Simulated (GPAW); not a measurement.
# Energy-loss spectra of PbS (Galena) at finite momentum

What would EELS show for PbS (Galena) at finite q? The cell comes from an older database entry, whose edges can differ from later determinations, mostly by under a per cent.

Method: DFT, PBE, plane-wave PAW (GPAW data sets), scalar-relativistic, RPA, finite momentum transfer, in GPAW 26.7.0.

This is a report of a sequence of runs, with most program output left out.

The database entry behind the starting cell differs from later determinations by our own check (about 0.1 % short), so it need not match the best structure at ambient conditions.

## (1) Set-up

Symmetry: Fm-3m, No. 225, cubic system. Conventional cell: a = 5.931 Å, b = 5.931 Å, c = 5.931 Å, α = 90.00°, β = 90.00°, γ = 90.00°. Nearest to Pb lie 6 S at 2.97 Å. S has 6 Pb at 2.97 Å nearest. Farther neighbours and most contacts between anions are not listed.

## (2) Ground state

The self-consistent density comes first; it also tells whether there is a gap, which decides the occupations and the need for a Drude term.

This step: DFT, PBE, plane-wave PAW (GPAW data sets), scalar-relativistic, ground state (GPAW 26.7.0).

File gs.py:

```python
from ase import Atoms
from ase.dft.bandgap import bandgap
from gpaw import GPAW, PW, FermiDirac

atoms = Atoms(['Pb', 'S'],
              cell=[[0.000000000000, 2.965750000000, 2.965750000000],
                    [2.965750000000, 0.000000000000, 2.965750000000],
                    [2.965750000000, 2.965750000000, 0.000000000000]],
              scaled_positions=[[0.000000000000, 0.000000000000, 0.000000000000],
                                [0.500000000000, 0.500000000000, 0.500000000000]],
              pbc=[True, True, True])
atoms.calc = GPAW(mode=PW(500), xc='PBE', kpts={'size': (7, 7, 7), 'gamma': True},
                  occupations=FermiDirac(0.05), maxiter=150, txt='gs.txt')
print('energy (eV)', atoms.get_potential_energy())
print('Fermi level (eV)', atoms.calc.get_fermi_level())
print('valence electrons', atoms.calc.get_number_of_electrons())
print('gap (eV)', bandgap(atoms.calc, output=None)[0])
print('direct gap (eV)', bandgap(atoms.calc, direct=True, output=None)[0])
atoms.calc.write('gs.gpw')
```

Launch:

```console
> OMP_NUM_THREADS=1 python gs.py
```

The job ended after 9.1 s (1 thread of Arm Neoverse V1, shared host; peak memory 0.14 GiB).

Read-outs, printed or worked out from the files:

* energy: -8.966 eV
* Fermi energy: 6.460 eV
* gap on the k-mesh: 0.9301 eV
* direct gap on the mesh: 0.9301 eV
* electrons: 20

There is a gap, 0.93 eV on this mesh (points off the mesh can give less).

## (3) Bands for the response

At the fixed density, many empty bands are solved on the mesh of the response, since the spectrum sums over them.

This step: DFT, PBE, plane-wave PAW (GPAW data sets), scalar-relativistic, bands at fixed density (GPAW 26.7.0).

File nscf.py:

```python
from ase.dft.bandgap import bandgap
from gpaw import GPAW, FermiDirac

calc = GPAW('gs.gpw').fixed_density(kpts={'size': (10, 10, 10), 'gamma': True}, nbands=43, convergence={'bands': 37},
                                    occupations=FermiDirac(0.001), txt='nscf.txt')
print('gap (eV)', bandgap(calc, output=None)[0])
print('direct gap (eV)', bandgap(calc, direct=True, output=None)[0])
print('top band over the Fermi level (eV)', min(calc.get_eigenvalues(kpt=k)[36] for k in range(len(calc.get_ibz_k_points()))) - calc.get_fermi_level())
calc.write('full.gpw', mode='all')
```

Launch:

```console
> OMP_NUM_THREADS=1 python nscf.py
```

Elapsed: 95 s, on 1 thread; peak memory 0.2 GiB.

Numbers from this step:

| Quantity | Value |
| --- | --- |
| gap on the k-mesh | 0.3101 eV |
| direct gap on the mesh | 0.3101 eV |

## (4) Loss at finite momentum

The inverse dielectric function at finite momentum is what electrons and inelastic X-rays measure.

This step: DFT, PBE, plane-wave PAW (GPAW data sets), scalar-relativistic, RPA, finite momentum transfer (GPAW 26.7.0).

File eels.py:

```python
import numpy as np
from gpaw.response.df import DielectricFunction

df = DielectricFunction('full.gpw', frequencies={'type': 'nonlinear', 'domega0': 0.03, 'omega2': 8},
                        ecut=60,
                        eta=0.1,
                        nbands=37,
                        txt='df.txt')
for i, q_c in enumerate([[0.1000000000, 0.0000000000, 0.0000000000], [0.2000000000, 0.0000000000, 0.0000000000], [0.5000000000, 0.0000000000, 0.0000000000]]):
    df.get_eels_spectrum(xc='RPA', q_c=np.array(q_c), filename=f'eels_{i}.csv')
```

Launch:

```console
> OMP_NUM_THREADS=1 python eels.py
```

The job ended after 48 s (1 thread; peak memory 0.3 GiB).

This step gave:

| Property | Result |
| --- | --- |
| centre of weight of the strongest loss peak in the window | 15.34 eV |

The loss function −Im 1/ε(q,E) has structure finer than the step of the table below, so its rows give means over 1 eV, whole bins alone (the curve runs from 0 to 29.3 eV). Peaks (eV: height): q = 0.18 Å⁻¹ 15.0: 2.35, 19.9: 1.21, 21.9: 1.57; q = 0.37 Å⁻¹ 8.9: 0.937, 15.9: 1.78, 19.9: 1.12, 21.9: 1.63; q = 0.92 Å⁻¹ 8.9: 0.661, 22.4: 1.52.

The momentum lies along (-0.58, 0.58, 0.58); shown as far as the bands summed reach, 29 eV; sum at mesh points, not converged in k. Table of loss function −Im 1/ε(q,E) by energy loss; means over each step:

```tsv
energy loss (eV)	q = 0.18 Å⁻¹	q = 0.37 Å⁻¹	q = 0.92 Å⁻¹
1	0.00819	0.00325	9.3e-4
2	0.0187	0.0146	0.00345
3	0.0287	0.0293	0.0173
4	0.0635	0.0421	0.0318
5	0.0976	0.0749	0.0529
6	0.183	0.144	0.1000
7	0.299	0.233	0.127
8	0.415	0.366	0.207
9	0.556	0.761	0.588
10	0.530	0.575	0.537
11	0.685	0.567	0.486
12	0.766	0.692	0.433
13	0.770	0.761	0.479
14	1.29	1.08	0.561
15	2.05	1.62	0.728
16	1.82	1.65	0.701
17	1.01	1.20	0.735
18	0.632	0.715	0.770
19	0.763	0.866	0.860
20	1.00	0.969	1.04
21	1.02	1.01	1.06
22	1.38	1.46	1.40
23	0.806	0.914	1.48
24	0.611	0.707	1.22
25	0.526	0.580	0.852
26	0.503	0.517	0.700
27	0.543	0.531	0.619
28	0.544	0.516	0.523
```

## (5) Outcome

```yaml
centre_of_weight_of_the_strongest_loss_peak_in_the_window: 15.3 eV
```

What this shows: At q = 0.18 Å⁻¹ the loss function has distinct maxima near 8.8 eV, 15.0 eV, 19.9 eV and 21.9 eV. Heights and fine structure depend on the k-mesh and the broadening typed. Spin-orbit coupling is left out although heavy atoms are present. The window ends at 29 eV, and stronger loss can lie above it. Excitons are missing, and the PBE gap sets the onset of loss too low as a rule.

[Machine, clock and banner lines and Python warnings are left out of the logs.]

[Logs are printed without paths, hosts, clocks, repeated set-up lines and the standing remarks that a program may print on its own settings, such as how far it seeks lower states.]

[Hosts, paths, dates, database ids (printed as entryN), source tags and the programs' standing remarks are cut or masked in the printed files.]
